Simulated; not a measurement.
# Computing U for Nb in NbSeS monolayer

Aim: see how the computed U of Nb in NbSeS monolayer follows the conditions that the steps change.

Method: functionals named at each step; plane waves, U on orthogonalised atomic orbitals unless named otherwise, collinear spin, no spin–orbit coupling.

### Step 1. Set-up

The cell holds 3 atoms: 1 Nb, 1 Se and 1 S. Its edges and angles: a = 3.436 Å, b = 3.436 Å, c = 18.229 Å, α = 90.0°, β = 90.0°, γ = 120.0°. It derives from NbSeS. one layer cut from the bulk crystal, unrelaxed, 15 A of vacuum. Vacuum lies along c.

The cell comes from a database of computed structures, and need not be the one that the compound takes in experiment.

### Step 2. The magnetic state

The response depends on the magnetic state, so a state is chosen first, with a typed U.

2 starts were run under PBEsol with U = 1.47 eV on Nb d, ortho-atomic projectors; the lowest per atom is taken, and its run is shown. Energies are taken at zero occupation width.

input.yaml reads:

```yaml
crystal:
  lattice:
    - [3.436156854, 2.89e-07, 0.0]
    - [-1.718078677, 2.975798982, 0.0]
    - [0.0, 0.0, 18.228785]
  atoms:
    - { symbol: Nb, position: [0.0, 0.0, 0.505791], spin: 1.0 }
    - { symbol: Se, position: [0.333333333, 0.666666667, 0.411437] }
    - { symbol: S, position: [0.333333333, 0.666666667, 0.588563] }
magnetization:
  spin_polarized: true
kpoints:
  mp_grid: { grid: [9, 9, 1] }
hamiltonian:
  xc: pbesol
  hubbard:
    sites: [{ species: Nb, l: d, u_eff: 1.47 }]
    projectors: ortho-atomic
scf:
  occupations: { method: fermi_dirac, width: 0.05 }
output:
  eigenvalues: true
```

Run with:

```sh
> dft run input.yaml --threads 4 --pin off --max-ram 8192MiB --backend cpu --events-out ev --progress --plain --runs-dir out
```

Numbers of over 12 decimals in the logs are rounded to 6 here.

The program printed:

```text
Engine: dft, aarch64-unknown-linux-gnu
Pseudopotentials: kind: paw
Pseudopotential: Nb, paw, valence charge 13, recommended cutoff 420 eV (normal), Nb.paw
Pseudopotential: Se, paw, valence charge 16, recommended cutoff 420 eV (normal), Se.paw
Pseudopotential: S, paw, valence charge 6, recommended cutoff 420 eV (normal), S.paw
Functional definition: PBEsol
  exchange = pbesol_x
  correlation = pbesol_c
Crystal: 3 atoms, lattice volume = 186.395 Å³
Basis set: ecut = 420 eV, 3589 PW (Γ)
Bands: 22, of which v1, the nominal top of the filled ones, is band 18 counted from 1 (17 counted from 0)
Symmetry: 6 space group operations
Space group: P3m1 (ITA 156), of the structure as read, at distance tolerance 5.7e-5 Å
Magnetic group: BNS 156.49 (UNI 1279), of the structure as read, at distance tolerance 5.7e-5 Å
k-points: 12 of 81 (time reversal used)
Non-local potential: Nb, projectors of the file, l = 0: 3, l = 1: 2, l = 2: 2, l = 3: 1
Non-local potential: Se, projectors of the file, l = 0: 2, l = 1: 2, l = 2: 3, l = 3: 1
Non-local potential: S, projectors of the file, l = 0: 2, l = 1: 2, l = 2: 2
PAW form: soft (Blöchl's): semilocal exchange-correlation on the pseudo side does not see the compensation charge
PAW frozen core: Nb, regenerated for the run's functional, and the local potential with it (the file was generated under x = pbe(κ = 0.804, μ = 0.219515), c = pbe(β = 0.066725))
PAW frozen core: Se, regenerated for the run's functional, and the local potential with it (the file was generated under x = pbe(κ = 0.804, μ = 0.219515), c = pbe(β = 0.066725))
[...]
SCF converged after 18 iterations
Magnetization: 0.8399 μB (17.9200 up, 17.0800 down)
Absolute magnetization: 0.9486 μB (∫|ρ↑−ρ↓|, with the PAW one-centre terms)
Spin contamination: 0.0136 ħ² per cell (⟨S²⟩ above its minimum at these occupations)
Per-site moments (μB) at R_I (Å): [(0.486516, 1.028135), (-0.024422, 1.083076), (0.014356, 1.028135)]
Free energy (F): -10805.724257 eV
Harris-Foulkes:  -10805.724257 eV  (|F-HF|=1.20e-10)
Internal energy: -10805.713884 eV  (E = F + TS)
E sigma→0 (E₀):  -10805.719071 eV
Entropy (-TS):   -0.010374 eV (-3.458 meV/atom)
Fermi energy:    -0.335992 eV
--- Per-component energies (eV) ---
  E_band       = -868.878962
  E_kinetic    = 617.528718
  E_local      = -21964.242781  (includes V_loc(G=0)·N_el)
  E_nonlocal   = -443.702135
  E_hartree    = 10606.600831
  E_xc         = -373.260450
  E_vxc        = -396.996740  (∫ρ·V_xc dr)
  E_hubbard    = 1.688644  (on-site DFT+U / exact-exchange correction)
  E_vhub       = 0.399950  (the Hubbard potential's part of the band-sum identity)
  E_paw        = -5469.198604  (= ΣΔE_a)
  E_vpaw       = 104.933353  (= ΣTr[D̂ρ^β])
  E_aug_tail   = -0.000585  (compensation charges beyond the density's cutoff)
  E_ewald      = 6217.613367
  E_core_change = 1.259109  (= ΣΔE_core)
  E_smearing   = -0.010374  (= −TS)
  E_closure    = -0.000000  (closes the sum)
  Σ components = -10805.724257   (vs F -10805.724257, Δ=0.00e0)
--- Band table (eV; the first three rows and the last of 24) ---
  k-point 0 ↑: bands = [... 14 lower, -1.9464, -1.6300, -1.6300, -0.0600, 2.2247, 2.2247, 2.3815, 2.3815]
  k-point 1 ↑: bands = [... 14 lower, -2.4269, -1.8228, -1.4444, -0.2326, 1.9335, 2.1448, 2.2020, 2.5191]
  k-point 2 ↑: bands = [... 14 lower, -2.8846, -2.0250, -1.5814, -0.7866, 1.6713, 1.8699, 2.3160, 3.0899]
  k-point 11 ↓: bands = [... 14 lower, -3.6394, -2.9890, -2.0865, 0.3853, 1.9315, 3.1119, 3.5458, 4.2518]
Occupation matrices written to <dir>
```

It took 4.3 s on 4 threads of Arm Neoverse V1, shared host; peak memory 0.49 GiB; 16 s of CPU time.

```csv
start,atoms,final state,energy (meV an atom)
parallel +,3,ferromagnetic,0.0
"compensated q=(0,1/2,0) +−",6,weakly magnetic,11.4
```

Spin moment in the sphere by atom:

```csv
atom,spin moment in the sphere (μB)
Nb1,0.487
Se2,-0.024
S3,0.014
```

Spin density of the compensated q=(0,1/2,0) +− start:

Spin density in the cb plane at fractional x = 0.333, with atoms of Se and S within 0.2 Å of it.

Ten even steps from '0' (-0.072 e/Å³) to '9' (0.072 e/Å³), each cell a mean:
```
55555555555555555444556544444455555555555555
55555555555555555444555555444555555555555555
55555555555555555554455545555555555555555555
55555555555555555555555555565555555555555555
55555555555555555555544445555555555555555555
55555555555555555554432344555555555555555555
55555555555555555454420245555555555555555555
55555555555555555555432355555555555555555555
55555555555555555555443455555555555555555555
55555555555555555555444444555555555555555555
55555555555555444445554554444445555555555555
55555555555555444444444454434445555555555555
55555555555555544444555554444445555555555555
55555555555555554445567655444455555555555555
55555555555555555555579755545555555555555555
55555555555555555544567644444555555555555555
```
Columns run along c (18.2 Å), rows up along b (6.9 Å). Atoms in or near the plane, at fractional coordinates: Se at (0.41, 0.33), Se at (0.41, 0.83), S at (0.59, 0.33), S at (0.59, 0.83).

### Step 3. PBE, q-mesh 3×3×1

A mesh of wavevectors stands for a supercell in which the shifted site is farther from its images.

input.yaml reads:

```yaml
crystal:
  lattice:
    - [3.436156854, 2.89e-07, 0.0]
    - [-1.718078677, 2.975798982, 0.0]
    - [0.0, 0.0, 18.228785]
  atoms:
    - { symbol: Nb, position: [0.0, 0.0, 0.505791], spin: 0.5 }
    - { symbol: Se, position: [0.333333333, 0.666666667, 0.411437] }
    - { symbol: S, position: [0.333333333, 0.666666667, 0.588563] }
magnetization:
  spin_polarized: true
kpoints:
  mp_grid: { grid: [6, 6, 1] }
hamiltonian:
  xc: pbe
  hubbard:
    sites: [{ species: Nb, l: d, u_eff: linear-response }]
    projectors: ortho-atomic
    lr: { qmesh: [3, 3, 1] }
scf:
  occupations: { method: fermi_dirac, width: 0.05 }
output:
  eigenvalues: true
```

The program printed:

```text
[...]
davidson cushion auto → off  (block headroom 4 ≥ Hubbard manifold empty extent 3; pin scf.eigensolver.cushion to override)
LR-U cycle 1: input U_eff = [0.000] eV
Crystal: 3 atoms, lattice volume = 186.395 Å³
Basis set: ecut = 420 eV, 3589 PW (Γ)
Bands: 22, of which v1, the nominal top of the filled ones, is band 18 counted from 1 (17 counted from 0)
Symmetry: 6 space group operations
[...]
k-points: 7 of 36 (time reversal used)
[...]
Starting moments: Σ|m| = 0.5 μB on 1 of 3 sites
[...]
iter 1 solved again at ethr=1.92e-2 eV; its pass at ethr=1.00e-1 eV (dr2=6.73e0 eV) is discarded
[...]
SCF iter  18: F=-10926.319550 eV  HF=-10926.319550 eV  |F-HF|=3.64e-12  |Δ(HF+E_count)|=  6.00e-11  Δρ=2.83e-8 (↑2.83e-8 ↓2.83e-8)  dr2=2.86e-12  dr2_m=1.05e-12  M=0.480 μB ∫|m|=0.496 μB  ethr=1.00e-12  ⟨swp⟩=2.6  Hψ=565  notcnv=0
SCF 1 converged in 18 iterations: F = -10926.319550 eV  dr2 = 2.86e-12
[...]
LR-U reference ψ shed before the perturbed-orbit SCFs — 0.02 GiB of wavefunction and exchange-operator storage released
NSCF: frozen V_eff on 7 k-points
[...]
DFPT response loops at q = (0, 0.333333, 0) (fractional): preconditioner auto → none (partly filled bands, converged f_vac=0.636); β = 0.30; Broyden in place of MSR1
[...]
LR-U cycle 1: largest |computed − input| of the U and V asked for = 2.9188 eV
LR-U result after 1 cycle(s), on the 3×3×1 q mesh at shift [0, 0, 0]:
  orbit [0]: n₀ = 4.0826, χ₀ = -1.1997 eV⁻¹, χ = -0.2659 eV⁻¹, U = 2.919 eV (written back: yes)
  q = [0.0000, 0.0000, 0.0000], weight 0.1111: sites [0] shifted on 7 pairs of k-points with 22 bands, 6 passes, the loops' stops and last bands leave some 1.7e-4 eV⁻¹ in χ
[...]
SCF 2 converged in 18 iterations: F = -10922.990380 eV  dr2 = 2.76e-8
SCF converged after 18 iterations
Magnetization: 0.9993 μB (17.9996 up, 17.0004 down)
Absolute magnetization: 1.3268 μB (∫|ρ↑−ρ↓|, with the PAW one-centre terms)
[...]
Per-site moments (μB) at R_I (Å): [(0.666031, 1.028135), (-0.081671, 1.083076), (-0.027025, 1.028135)]
Free energy (F): -10922.990380 eV
[...]
Internal energy: -10922.990147 eV  (E = F + TS)
E sigma→0 (E₀):  -10922.990263 eV
Entropy (-TS):   -0.000233 eV (-0.078 meV/atom)
Fermi energy:    -0.108797 eV
[...]
--- Band table (eV; the first three rows and the last of 14) ---
  k-point 0 ↑: bands = [... 14 lower, -1.9092, -1.6518, -1.6518, -0.3262, 2.2395, 2.2395, 2.3331, 2.3331]
  k-point 1 ↑: bands = [... 14 lower, -2.8008, -2.0145, -1.4469, -0.7188, 1.6537, 1.9605, 2.1486, 2.8077]
  k-point 2 ↑: bands = [... 14 lower, -3.0713, -1.8404, -1.8253, -1.4572, 1.4894, 1.5681, 2.8162, 3.5608]
  k-point 6 ↓: bands = [... 14 lower, -3.5330, -2.9564, -2.0359, 0.8289, 2.6434, 3.2101, 3.8410, 4.3605]
Occupation matrices written to <dir>
```

Wall time 23 s (4 threads); peak memory 0.7 GiB.

Bare and screened response, and U:

```csv
site,electrons,χ₀ (1/eV),χ (1/eV),U (eV)
Nb1,4.083,-1.200,-0.2659,2.92
```

For Nb1 the on-site elements alone give 1/χ₀ − 1/χ = 2.93 eV, the inverses of the full matrices 2.90 eV, and the program reports 2.92 eV, after an interpolation towards a dense mesh that it makes on unshifted meshes and on single cells of several shells. The state, moments and gap printed next belong to the closing SCF at this U.

Read from the output:

| Quantity | Value |
| --- | --- |
| magnetization | 0.999 μB |
| final state | ferromagnetic |
| largest moment | 0.666 μB |

U on Nb is 2.92 eV.

### Step 4. PBE, q-mesh 3×3×1, from U = 1.5 eV

The response is now measured on a state that already has a U. Where the value that comes out equals the one put in, U is self-consistent.

Edit input.yaml of step 3 so:

```diff
@@ -16,3 +16,3 @@
   hubbard:
-    sites: [{ species: Nb, l: d, u_eff: linear-response }]
+    sites: [{ species: Nb, l: d, u_eff: linear-response, starting_u: 1.5 }]
     projectors: ortho-atomic
```

The program printed:

```text
[...]
LR-U cycle 1: input U_eff = [1.500] eV
Crystal: 3 atoms, lattice volume = 186.395 Å³
Basis set: ecut = 420 eV, 3589 PW (Γ)
Bands: 22, of which v1, the nominal top of the filled ones, is band 18 counted from 1 (17 counted from 0)
Symmetry: 6 space group operations
[...]
k-points: 7 of 36 (time reversal used)
[...]
Starting moments: Σ|m| = 0.5 μB on 1 of 3 sites
[...]
SCF iter  28: F=-10924.568940 eV  HF=-10924.568940 eV  |F-HF|=3.64e-12  |Δ(HF+E_count)|=  7.28e-12  Δρ=1.35e-8 (↑1.35e-8 ↓9.92e-9)  dr2=2.37e-13  dr2_m=1.92e-13  M=0.947 μB ∫|m|=1.107 μB  ethr=1.00e-12  ⟨swp⟩=2.0  Hψ=557  notcnv=0
SCF 1 converged in 28 iterations: F = -10924.568940 eV  dr2 = 2.37e-13
[...]
LR-U cycle 1: largest |computed − input| of the U and V asked for = 1.3597 eV
LR-U result after 1 cycle(s), on the 3×3×1 q mesh at shift [0, 0, 0]:
[...]
SCF 2 converged in 19 iterations: F = -10923.055312 eV  dr2 = 1.62e-9
SCF converged after 19 iterations
Magnetization: 0.9991 μB (17.9996 up, 17.0004 down)
Absolute magnetization: 1.3187 μB (∫|ρ↑−ρ↓|, with the PAW one-centre terms)
[...]
Per-site moments (μB) at R_I (Å): [(0.662413, 1.028135), (-0.079789, 1.083076), (-0.025161, 1.028135)]
Free energy (F): -10923.055312 eV
[...]
Internal energy: -10923.055030 eV  (E = F + TS)
E sigma→0 (E₀):  -10923.055171 eV
Entropy (-TS):   -0.000281 eV (-0.094 meV/atom)
Fermi energy:    -0.111929 eV
[...]
--- Band table (eV; the first three rows and the last of 14) ---
  k-point 0 ↑: bands = [... 14 lower, -1.9093, -1.6502, -1.6502, -0.3180, 2.2401, 2.2401, 2.3352, 2.3352]
  k-point 1 ↑: bands = [... 14 lower, -2.7999, -2.0121, -1.4463, -0.7113, 1.6574, 1.9635, 2.1500, 2.8084]
  k-point 2 ↑: bands = [... 14 lower, -3.0711, -1.8386, -1.8227, -1.4507, 1.4950, 1.5755, 2.8177, 3.5616]
  k-point 6 ↓: bands = [... 14 lower, -3.5353, -2.9552, -2.0364, 0.8153, 2.6228, 3.2081, 3.8314, 4.3574]
Occupation matrices written to <dir>
```

Run time: 21 s. Hardware: 4 threads; peak memory 0.7 GiB; 79 s of CPU time.

The response of each shell:

```csv
site,electrons,χ₀ (1/eV),χ (1/eV),U (eV)
Nb1,4.032,-0.9085,-0.2521,2.86
```

For Nb1 the on-site elements alone give 1/χ₀ − 1/χ = 2.87 eV, the inverses of the full matrices 2.86 eV, and the program reports 2.86 eV. The state, moments and gap printed next belong to the closing SCF at this U.

This step gave:

| Quantity | Value |
| --- | --- |
| magnetization | 0.999 μB |
| final state | ferromagnetic |
| largest moment | 0.662 μB |

U on Nb is 2.86 eV here against 2.92 eV (-2 %) in the run that differs in the starting U alone (PBE, q-mesh 3×3×1), at 0.91 times its CPU time.

### Step 5. PBE, q-mesh 2×2×1, strain in the plane to area × 1.08

A change of volume alters both the overlap and the screening, so U need not stay put.

The cell differs from that of the last finished run.

input.yaml, the sections that differ from step 4:

```yaml
crystal:
  lattice:
    - [3.5709589523, 3.003e-07, 0.0]
    - [-1.785479736, 3.092541018, 0.0]
    - [0.0, 0.0, 18.228785]
  atoms:
    - { symbol: Nb, position: [0.0, 0.0, 0.505791], spin: 0.5 }
    - { symbol: Se, position: [0.333333333, 0.666666667, 0.411437] }
    - { symbol: S, position: [0.333333333, 0.666666667, 0.588563] }
hamiltonian:
  xc: pbe
  hubbard:
    sites: [{ species: Nb, l: d, u_eff: linear-response }]
    projectors: ortho-atomic
    lr: { qmesh: [2, 2, 1] }
# magnetization, kpoints, scf, output: as in step 4
```

The program printed:

```text
[...]
k-point 0 ↑: bands = [... 14 lower, -2.1926, -2.1926, -2.0501, -0.7254, 1.5173, 1.5173, 1.6006, 1.6006]
  k-point 1 ↑: bands = [... 14 lower, -3.0697, -2.5139, -1.7703, -1.1325, 1.0634, 1.2698, 1.4457, 2.0133]
  k-point 2 ↑: bands = [... 14 lower, -3.4382, -2.4025, -2.1048, -1.7845, 0.7758, 0.8890, 2.0313, 2.7184]
  k-point 6 ↓: bands = [... 14 lower, -3.8709, -3.2203, -2.2608, 0.3589, 1.9918, 2.6991, 3.0399, 3.3393]
Occupation matrices written to <dir>
[key lines of the parts left out:]
SCF converged after 16 iterations
Magnetization: 1.0000 μB (18.0000 up, 17.0000 down)
Free energy (F): -10922.972721 eV
Fermi energy:    -0.601231 eV
```

It took 17 s on 4 threads; peak memory 0.65 GiB.

The response of each shell:

```csv
site,electrons,χ₀ (1/eV),χ (1/eV),U (eV)
Nb1,3.987,-1.187,-0.2697,2.85
```

For Nb1 the on-site elements alone give 1/χ₀ − 1/χ = 2.86 eV, the inverses of the full matrices 2.82 eV, and the program reports 2.85 eV, after an interpolation towards a dense mesh that it makes on unshifted meshes and on single cells of several shells. The state, moments and gap printed next belong to the closing SCF at this U.

Numbers from this step:

| Property | Result |
| --- | --- |
| magnetization | 1 μB |
| final state | ferromagnetic |
| largest moment | 0.739 μB |

U on Nb is 2.85 eV. No earlier run differs from this one in a single respect, so no shift is read off.

### Step 6. PBE, q-mesh 3×3×1, from U = 4.5 eV

The response is now measured on a state that already has a U. Where the value that comes out equals the one put in, U is self-consistent.

input.yaml, the sections that differ from step 5:

```yaml
crystal:
  lattice:
    - [3.436156854, 2.89e-07, 0.0]
    - [-1.718078677, 2.975798982, 0.0]
    - [0.0, 0.0, 18.228785]
  atoms:
    - { symbol: Nb, position: [0.0, 0.0, 0.505791], spin: 0.5 }
    - { symbol: Se, position: [0.333333333, 0.666666667, 0.411437] }
    - { symbol: S, position: [0.333333333, 0.666666667, 0.588563] }
hamiltonian:
  xc: pbe
  hubbard:
    sites: [{ species: Nb, l: d, u_eff: linear-response, starting_u: 4.5 }]
    projectors: ortho-atomic
    lr: { qmesh: [3, 3, 1] }
# magnetization, kpoints, scf, output: as in step 5
```

The program printed:

```text
[...]
LR-U cycle 1: input U_eff = [4.500] eV
Crystal: 3 atoms, lattice volume = 186.395 Å³
Basis set: ecut = 420 eV, 3589 PW (Γ)
Bands: 22, of which v1, the nominal top of the filled ones, is band 18 counted from 1 (17 counted from 0)
Symmetry: 6 space group operations
[...]
k-points: 7 of 36 (time reversal used)
[...]
k-point 0 ↑: bands = [... 14 lower, -1.9093, -1.6506, -1.6506, -0.3203, 2.2399, 2.2399, 2.3346, 2.3346]
  k-point 1 ↑: bands = [... 14 lower, -2.8001, -2.0128, -1.4465, -0.7134, 1.6563, 1.9626, 2.1495, 2.8082]
  k-point 2 ↑: bands = [... 14 lower, -3.0712, -1.8391, -1.8235, -1.4526, 1.4934, 1.5734, 2.8172, 3.5614]
  k-point 6 ↓: bands = [... 14 lower, -3.5347, -2.9556, -2.0362, 0.8191, 2.6286, 3.2087, 3.8341, 4.3583]
Occupation matrices written to <dir>
[key lines of the parts left out:]
SCF converged after 19 iterations
Magnetization: 0.9992 μB (17.9996 up, 17.0004 down)
Free energy (F): -10923.036772 eV
Fermi energy:    -0.111050 eV
```

Run time: 20 s. Hardware: 4 threads; peak memory 0.7 GiB; 76 s of CPU time.

Site by site:

```csv
site,electrons,χ₀ (1/eV),χ (1/eV),U (eV)
Nb1,3.954,-0.7879,-0.2408,2.88
```

For Nb1 the on-site elements alone give 1/χ₀ − 1/χ = 2.88 eV, the inverses of the full matrices 2.88 eV, and the program reports 2.88 eV. The state, moments and gap printed next belong to the closing SCF at this U.

This step gave:

```
magnetization  : 0.999 μB
final state    : ferromagnetic
largest moment : 0.663 μB
```

U on Nb is 2.88 eV here against 2.86 eV (+0.6 %) in the run that differs in the starting U alone (PBE, q-mesh 3×3×1, from U = 1.5 eV), at 0.96 times its CPU time.

### Step 7. r²SCAN, q-mesh 3×3×1

U mends what the functional lacks, so it depends on the functional.

Edit input.yaml of step 6 so:

```diff
@@ -14,5 +14,5 @@
 hamiltonian:
-  xc: pbe
+  xc: r2scan
   hubbard:
-    sites: [{ species: Nb, l: d, u_eff: linear-response, starting_u: 4.5 }]
+    sites: [{ species: Nb, l: d, u_eff: linear-response }]
     projectors: ortho-atomic
```

The program printed:

```text
Error: hamiltonian.hubbard.lr.qmesh with hamiltonian.xc: <meta-GGA that reads τ> with magnetization.spin_polarized: true — the response kernel under a τ-dependent (meta-GGA) functional is the unpolarised one; omit hamiltonian.hubbard.lr.qmesh, so that shifted SCFs measure the parameters on one cell, or on those of lr_supercell where it is served
```

It took 0.02 s on 4 threads; peak memory 0.031 GiB.

The program refused the input before any cycle.

The program's message: “Error: hamiltonian.hubbard.lr.qmesh with hamiltonian.xc: <meta-GGA that reads τ> with magnetization.spin_polarized: true — the response kernel under a τ-dependent (meta-GGA) functional is the unpolari …”

(Part 1 of 3 ends here.)

[Logs and program files are shortened in this print: banners, set-up blocks, solver, clock and traceback lines can be left out without a mark of their own.]

[Logs are printed without paths, hosts, clocks, repeated set-up lines and the standing remarks that a program may print on its own settings, such as how far it seeks lower states.]

[Hosts, paths, dates, database ids (printed as entryN), source tags and the programs' standing remarks are cut or masked in the printed files.]

[Where a cell is said to come from a database of computed structures, the database is the Materials Project.]
